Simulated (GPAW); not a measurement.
# LiCl (P6_3mc): G0W0 on several meshes in GPAW

Wanted: mesh dependence and cost of G0W0 for LiCl (P6_3mc).

Program: GPAW 26.7.0. Level of theory: LDA and many-body steps on it, plane waves. Results are calculated unless marked as measured.

### 1. Starting point

Symmetry: P6_3mc, No. 186, hexagonal system. The conventional cell has a = 3.925 Å, b = 3.925 Å, c = 6.357 Å, α = 90.00°, β = 90.00°, γ = 120.00°. Nearest to Li lie 4 Cl at 2.40 Å. Nearest to Cl lie 4 Li at 2.40 Å. Farther neighbours and most contacts between anions are not listed.

Structure file:

```xyz
4
Lattice="3.9249 0.0000 0.0000 -1.9624 3.3990 0.0000 0.0000 0.0000 6.3572" Properties=species:S:1:pos:R:3 pbc="T T T"
Li    1.9624    1.1330    5.5690
Li    0.0000    2.2660    2.3904
Cl    1.9624    1.1330    3.1721
Cl    0.0000    2.2660    6.3507
```

The cell and positions are those that the Materials Project relaxed with its own functionals (PBE, PBE+U or r2SCAN), kept fixed. This is not the form that LiCl usually takes at ambient conditions.

### 2. Empty states on the mesh, 3×3×2 mesh, 399 bands

This step: GPAW 26.7.0; DFT, LDA, plane waves, PAW.

The sums over transitions need many empty states on a uniform mesh; this step solves for them.

run.py reads:

```python
import json
import numpy as np
from gpaw.mpi import world
from gpaw import GPAW

calc = GPAW('gs.gpw').fixed_density(kpts={'size': (3, 3, 2), 'gamma': True},
    parallel={'domain': 1, 'band': 1},
    txt='nscf.txt')
calc.diagonalize_full_hamiltonian(nbands=399)
calc.write('full.gpw', mode='all')
res = {}
kpts = calc.get_ibz_k_points()
res['kpts'] = kpts
res['eigenvalues'] = [calc.get_eigenvalues(kpt=k) for k in range(len(kpts))]
res['n_electrons'] = calc.get_number_of_electrons()

if world.rank == 0:
    with open('result.json', 'w') as f:
        json.dump(res, f, default=lambda x: x.tolist())
```

Command:

```bash
$ mpirun -n 4 gpaw python run.py
```

Numbers of over 12 decimals in the logs are rounded to 6 here.

The program printed:

```text
Diagonalizing LCAO Hamiltonian
Converting LCAO to pw mode
convergence criteria:
- Maximum integral of absolute [eigenst]ate change: 4e-08 eV^2 / valence electron
maximum number of iterations: 100

SCF iterations
|iter     |     time |      energy | eigst |  dens |
|iter:   1|  |             | +0.81 |       |
|iter:   2|  |             | -0.45 |       |
|iter:   3|  |             | -1.50 |       |
[...]
|iter:  11|  |             | -6.80 |       |
|iter:  12|  |             | -7.29 |       |
|iter:  13|  |             | -8.45c|       |
SCF steps: 13
  __  _  _
 | _ |_)|_||  |
 |__||  | ||/\| - 26.7.0

Input parameters:
  mode=PW(ecut=600.0),
  convergence={'density': 1e-06, 'bands': -3},
  gpts=array([24, 24, 36]),
  kpts=MonkhorstPack(size=(3, 3, 2), gamma=True),
  maxiter=100,
  nbands=16,
  occupations=Occupations(name='fermi-dirac', width=0.001, fixmagmom=False),
  parallel={'domain': 1, 'band': 1},
  xc=XC(name='LDA')
Matrix size: 2803x2803
# Writing to full.gpw (mode='all')
  [... matrices ...]

timing:  # [seconds]
  Total: 42.771  # ━━━━━━━━━━━━━━━━━━━━━━━━━━━━━━━━━━━━━━━━━━━━━━━━━━━━━━━━━━
```

Elapsed: 47 s, on 4 MPI ranks of Arm Neoverse V1, shared host; peak memory 2.7 GiB.

This step gave:

- gap: 5.510 eV
- k of the valence top: 0, 0, 0
- k of the conduction bottom: 0, 0, 0
- least direct gap: 5.510 eV
- k points computed: 6
- lowest point of the top converged band, above the valence top: 156.1028 eV

On this mesh the gap is 5.510 eV.

### 3. 3×3×2

Now the one-shot GW correction: screening in the RPA, then the self-energy of the levels asked for.

This step: G0W0 on LDA, plane waves, PAW.

run.py reads:

```python
import json
import numpy as np
from gpaw.mpi import world
from gpaw.response.g0w0 import G0W0

gw = G0W0('full.gpw',
    filename='gw',
    kpts=[0],
    bands=(6, 10),
    ecut=48,
    nbands=64,
    integrate_gamma='WS',
    ppa=True)
gw.calculate()
res = {mode: {k: v for k, v in r.items() if k != 'sigma_eskwn'}
       for mode, r in gw.all_results.items()}

if world.rank == 0:
    with open('result.json', 'w') as f:
        json.dump(res, f, default=lambda x: x.tolist())
```

Command:

```bash
$ mpirun -n 4 gpaw python run.py
```

The program printed:

```text
Using integrator: PointIntegrator
FrequencyGridDescriptor(from 0.000+0.000j to 0.000+27.211j eV, 2 points)
Nonperiodic BCs:  [False False False]
Using integrator: PointIntegrator
FrequencyGridDescriptor(from 0.000+0.000j to 0.000+27.211j eV, 2 points)
Nonperiodic BCs:  [False False False]
  ___  _ _ _
 |   || | | |
 | | || | | |
 |__ ||_____|
 |___|

BZ k-points: Symmetries present (total): 6

  [... matrices ...]
18 k-points: 3 x 3 x 2 Monkhorst-Pack grid + [0.000000,0.000000,1/4]
6 k-points in the irreducible part of the Brillouin zone
       k-points in crystal coordinates                weights
   0:     0.00000000    0.00000000    0.00000000          1/18
   1:     0.00000000    0.00000000    0.50000000          1/18
   2:     0.33333333    0.00000000    0.00000000          6/18
   3:     0.33333333    0.00000000    0.50000000          6/18
   4:     0.33333333    0.33333333    0.00000000          2/18
   5:     0.33333333    0.33333333    0.50000000          2/18

Distributing spins, k-points and bands (1 x 1 x 4) over 4 processes
Number of blocks: 1

Quasi particle states:
k-points (IBZ indices): [0]
Band range: (6, 10)
  [... matrices ...]
Computational parameters:
Plane wave cut-off: 48 eV
Number of bands: 64
Coulomb cutoff: None
Broadening: 0.1 eV

fxc modes: GW
Kernel: RPA
Using Godby-Needs plasmon-pole approximation:
  Fitting energy: i*E0, E0 = 1.000 Hartree
Summing all q:

Calculating screened Coulomb potential
No Coulomb truncation
FrequencyGridDescriptor(from 0.000+0.000j to 0.000+27.211j eV, 2 points)
Removing empty qpoint cache files...

Calculating chi0 body with:
    Ground state adapter containing:
    Number of spins: 1
    Number of kpoints: 18
    Number of irreducible kpoints: 6
    Number of completely occupied states: 8
    Number of partially occupied states: 8
    Occupied states memory: 2.53125 M / cpu

    Linear response parametrization:
    q_c: [0.0, 0.0, 0.0]
    Number of frequency points: 2
    Planewave cutoff: 48.0
    Number of bands: 64
    Number of planewaves: 67
    Broadening (eta): 1e-06
    comm.size: 4
    kncomm.size: 4
    blockcomm.size: 1

    Memory estimate of potentially large arrays:
        chi0_wGG: 0.136993 M / cpu
Integrating chi0 body.

Symmetries of q_c:
    Direct symmetries (Uq -> q): 6
    Indirect symmetries (TUq -> q): 6
In total 12 allowed symmetries.

  [... matrices ...]
6 groups of equivalent kpoints. 66.666667% reduction.

Integral kind: response function
Integrating chi0 head and wings.

Symmetries of q_c:
    Direct symmetries (Uq -> q): 6
    Indirect symmetries (TUq -> q): 6
In total 12 allowed symmetries.

  [... matrices ...]
6 groups of equivalent kpoints. 66.666667% reduction.

Integral kind: response function wings

Calculating chi0 body with:
    Ground state adapter containing:
    Number of spins: 1
    Number of kpoints: 18
    Number of irreducible kpoints: 6
    Number of completely occupied states: 8
    Number of partially occupied states: 8
    Occupied states memory: 2.53125 M / cpu

[... the further q-points ...]

Results:
f:      Occupation numbers
eps:     KS-eigenvalues [eV]
vxc:     KS vxc [eV]
exx:     Exact exchange [eV]
sigma:   Self-energies [eV]
dsigma:  Self-energy derivatives
Z:       Renormalization factors
qp:      QP-energies [eV]

k-point 0 (0): (0.000, 0.000, 0.000)                GW
band       f     eps     vxc     exx   sigma  dsigma       Z      qp
                                                                   GW
   6   1.000  -1.437 -16.885 -21.120   2.486  -0.216   0.822  -2.875
   7   1.000  -1.419 -16.902 -21.089   2.457  -0.216   0.822  -2.841
   8   0.000   4.091  -8.932  -4.589  -2.855  -0.156   0.865   5.378
   9   0.000   6.379  -9.181  -4.401  -2.897  -0.161   0.861   8.000
```

Elapsed: 8.4 s, on 4 MPI ranks; peak memory 1 GiB.

This step gave:

```yaml
g0w0_gap_on_the_points_computed: 8.219 eV
least_direct_g0w0_gap_on_the_computed_points: 8.219 eV
z_at_the_valence_top: 0.8224
z_at_the_conduction_bottom: 0.8649
starting_gap_on_the_mesh: 5.510 eV
k_of_the_valence_top: 0, 0, 0
k_of_the_conduction_bottom: 0, 0, 0
```

The gap on the mesh goes from 5.51 eV to 8.22 eV, a correction of +2.71 eV.

### 4. Empty states on the mesh, 6×6×4 mesh, 74 bands

This step: DFT, LDA, plane waves, PAW.

run.py reads:

```python
import json
import numpy as np
from gpaw.mpi import world
from gpaw import GPAW

calc = GPAW('gs.gpw').fixed_density(kpts={'size': (6, 6, 4), 'gamma': True},
    nbands=86,
    convergence={'bands': 74},
    txt='nscf.txt')
calc.write('full.gpw', mode='all')
res = {}
kpts = calc.get_ibz_k_points()
res['kpts'] = kpts
res['eigenvalues'] = [calc.get_eigenvalues(kpt=k) for k in range(len(kpts))]
res['n_electrons'] = calc.get_number_of_electrons()

if world.rank == 0:
    with open('result.json', 'w') as f:
        json.dump(res, f, default=lambda x: x.tolist())
```

Command:

```bash
$ mpirun -n 4 gpaw python run.py
```

The program printed:

```text
Diagonalizing LCAO Hamiltonian
Converting LCAO to pw mode
convergence criteria:
- Maximum integral of absolute [eigenst]ate change: 4e-08 eV^2 / valence electron
maximum number of iterations: 100

SCF iterations
|iter     |     time |      energy | eigst |  dens |
|iter:   1|  |             | +4.20 |       |
|iter:   2|  |             | +2.97 |       |
|iter:   3|  |             | +1.85 |       |
[...]
|iter:  12|  |             | -6.66 |       |
|iter:  13|  |             | -7.19 |       |
|iter:  14|  |             | -7.65c|       |
SCF steps: 14
  __  _  _
 | _ |_)|_||  |
 |__||  | ||/\| - 26.7.0

Input parameters:
  mode=PW(ecut=600.0),
  convergence={'bands': 74},
  gpts=array([24, 24, 36]),
  kpts=MonkhorstPack(size=(6, 6, 4), gamma=True),
  maxiter=100,
  nbands=86,
  occupations=Occupations(name='fermi-dirac', width=0.001, fixmagmom=False),
  parallel={},
  xc=XC(name='LDA')
# Writing to full.gpw (mode='all')
  [... matrices ...]

timing:  # [seconds]
  Total: 0.059  # ━━━━━━━━━━━━━━━━━━━━━━━━━━━━━━━━━━━━━━━━━━━━━━━━━━━━━━━━━━━
```

The job ended after 39 s (4 MPI ranks; peak memory 0.84 GiB).

Numbers from this step:

```
gap                                                           : 5.510 eV
k of the valence top                                          : 0, 0, 0
k of the conduction bottom                                    : 0, 0, 0
least direct gap                                              : 5.510 eV
k points computed                                             : 24
lowest point of the top converged band, above the valence top : 45.92 eV
```

On this mesh the gap is 5.510 eV.

### 5. 6×6×4

This step: G0W0 on LDA, plane waves, PAW.

run.py reads:

```python
import json
import numpy as np
from gpaw.mpi import world
from gpaw.response.g0w0 import G0W0

gw = G0W0('full.gpw',
    filename='gw',
    kpts=[0],
    bands=(6, 10),
    ecut=48,
    nbands=64,
    integrate_gamma='WS',
    ppa=True)
gw.calculate()
res = {mode: {k: v for k, v in r.items() if k != 'sigma_eskwn'}
       for mode, r in gw.all_results.items()}

if world.rank == 0:
    with open('result.json', 'w') as f:
        json.dump(res, f, default=lambda x: x.tolist())
```

Command:

```bash
$ mpirun -n 4 gpaw python run.py
```

The program printed:

```text
Using integrator: PointIntegrator
FrequencyGridDescriptor(from 0.000+0.000j to 0.000+27.211j eV, 2 points)
Nonperiodic BCs:  [False False False]
Using integrator: PointIntegrator
FrequencyGridDescriptor(from 0.000+0.000j to 0.000+27.211j eV, 2 points)
Nonperiodic BCs:  [False False False]
  ___  _ _ _
 |   || | | |
 | | || | | |
 |__ ||_____|
 |___|

BZ k-points: Symmetries present (total): 6

  [... matrices ...]
144 k-points: 6 x 6 x 4 Monkhorst-Pack grid + [1/12,1/12,1/8]
24 k-points in the irreducible part of the Brillouin zone
       k-points in crystal coordinates                weights
   0:     0.00000000    0.00000000    0.00000000          1/144
   1:     0.00000000    0.00000000    0.25000000          2/144
   2:     0.00000000    0.00000000    0.50000000          1/144
[...]
9:     0.33333333   -0.16666667    0.50000000          6/144
          ...
  23:     0.50000000    0.50000000    0.50000000          3/144

Distributing spins, k-points and bands (1 x 1 x 4) over 4 processes
Number of blocks: 1

Quasi particle states:
k-points (IBZ indices): [0]
Band range: (6, 10)
  [... matrices ...]
Computational parameters:
Plane wave cut-off: 48 eV
Number of bands: 64
Coulomb cutoff: None
Broadening: 0.1 eV

fxc modes: GW
Kernel: RPA
Using Godby-Needs plasmon-pole approximation:
  Fitting energy: i*E0, E0 = 1.000 Hartree
Summing all q:

Calculating screened Coulomb potential
No Coulomb truncation
FrequencyGridDescriptor(from 0.000+0.000j to 0.000+27.211j eV, 2 points)
Removing empty qpoint cache files...

Calculating chi0 body with:
    Ground state adapter containing:
    Number of spins: 1
    Number of kpoints: 144
    Number of irreducible kpoints: 24
    Number of completely occupied states: 8
    Number of partially occupied states: 8
    Occupied states memory: 2.53125 M / cpu

    Linear response parametrization:
    q_c: [1.3877787807814457e-17, 1.3877787807814457e-17, 0.0]
    Number of frequency points: 2
    Planewave cutoff: 48.0
    Number of bands: 64
    Number of planewaves: 67
    Broadening (eta): 1e-06
    comm.size: 4
    kncomm.size: 4
    blockcomm.size: 1

    Memory estimate of potentially large arrays:
        chi0_wGG: 0.136993 M / cpu
Integrating chi0 body.

Symmetries of q_c:
    Direct symmetries (Uq -> q): 6
    Indirect symmetries (TUq -> q): 6
In total 12 allowed symmetries.

  [... matrices ...]
24 groups of equivalent kpoints. 83.333333% reduction.

Integral kind: response function
Integrating chi0 head and wings.

Symmetries of q_c:
    Direct symmetries (Uq -> q): 6
    Indirect symmetries (TUq -> q): 6
In total 12 allowed symmetries.

  [... matrices ...]
24 groups of equivalent kpoints. 83.333333% reduction.

Integral kind: response function wings

Calculating chi0 body with:
    Ground state adapter containing:
    Number of spins: 1
    Number of kpoints: 144
    Number of irreducible kpoints: 24
    Number of completely occupied states: 8
    Number of partially occupied states: 8
[... the further q-points ...]

Results:
f:      Occupation numbers
eps:     KS-eigenvalues [eV]
vxc:     KS vxc [eV]
exx:     Exact exchange [eV]
sigma:   Self-energies [eV]
dsigma:  Self-energy derivatives
Z:       Renormalization factors
qp:      QP-energies [eV]

k-point 0 (0): (0.000, 0.000, 0.000)                GW
band       f     eps     vxc     exx   sigma  dsigma       Z      qp
                                                                   GW
   6   1.000  -1.437 -16.885 -21.079   2.459  -0.216   0.822  -2.864
   7   1.000  -1.419 -16.902 -21.081   2.454  -0.216   0.822  -2.838
   8   0.000   4.091  -8.932  -4.639  -2.825  -0.155   0.866   5.362
   9   0.000   6.379  -9.181  -4.436  -2.882  -0.161   0.861   7.984
```

It took 1.8 min on 4 MPI ranks; peak memory 1.4 GiB.

Numbers from this step:

```
G0W0 gap on the points computed              : 8.199 eV
least direct G0W0 gap on the computed points : 8.199 eV
Z at the valence top                         : 0.8224
Z at the conduction bottom                   : 0.8657
starting gap on the mesh                     : 5.510 eV
k of the valence top                         : 0, 0, 0
k of the conduction bottom                   : 0, 0, 0
```

Against G0W0 in GPAW (3×3×2 mesh, 64 bands, screening to 48 eV, Godby-Needs plasmon pole), the gap moves by −0.020 eV.

### 6. The runs together

Times are wall times on 4 MPI ranks of Arm Neoverse V1, shared host, good to a factor of about two.

```tsv
run	mesh	bands	screening cutoff (eV)	DFT gap (eV)	gap on the mesh (eV)	direct (eV)	time
3×3×2	3×3×2	64	48	5.510	8.219	8.219	8.4 s
6×6×4	6×6×4	64	48	5.510	8.199	8.199	1.8 min
```

### 7. What came out

* 3×3×2: 8.219 eV
* 6×6×4: 8.199 eV
* known limits: not at the basis limit; coarse k mesh

What this shows: 6×6×4: −0.020 eV against 3×3×2. Bands and cutoff are finite, so the gap is not at the basis limit. The miss can reach some tenths of an eV and take either sign; the mesh is an error of its own. These stock PAW sets were not made for GW. In the G0W0 runs levels were corrected at 1 k point alone, so a gap called «on the mesh» is the least over those, and an edge elsewhere would be missed. The 3×3×2 mesh is coarse for this cell, which bears on the long-range parts of exchange and screening.

[Paths, hosts, dates, memory and timing lines, banners, echoed tables and standing remarks are left out of the program output.]

[Logs are printed without paths, hosts, clocks, repeated set-up lines and the standing remarks that a program may print on its own settings, such as how far it seeks lower states.]

[Runs of the session that timed out or met a known fault of the program may be left out.]

[Hosts, paths, dates, database ids (printed as entryN), source tags and the programs' standing remarks are cut or masked in the printed files.]
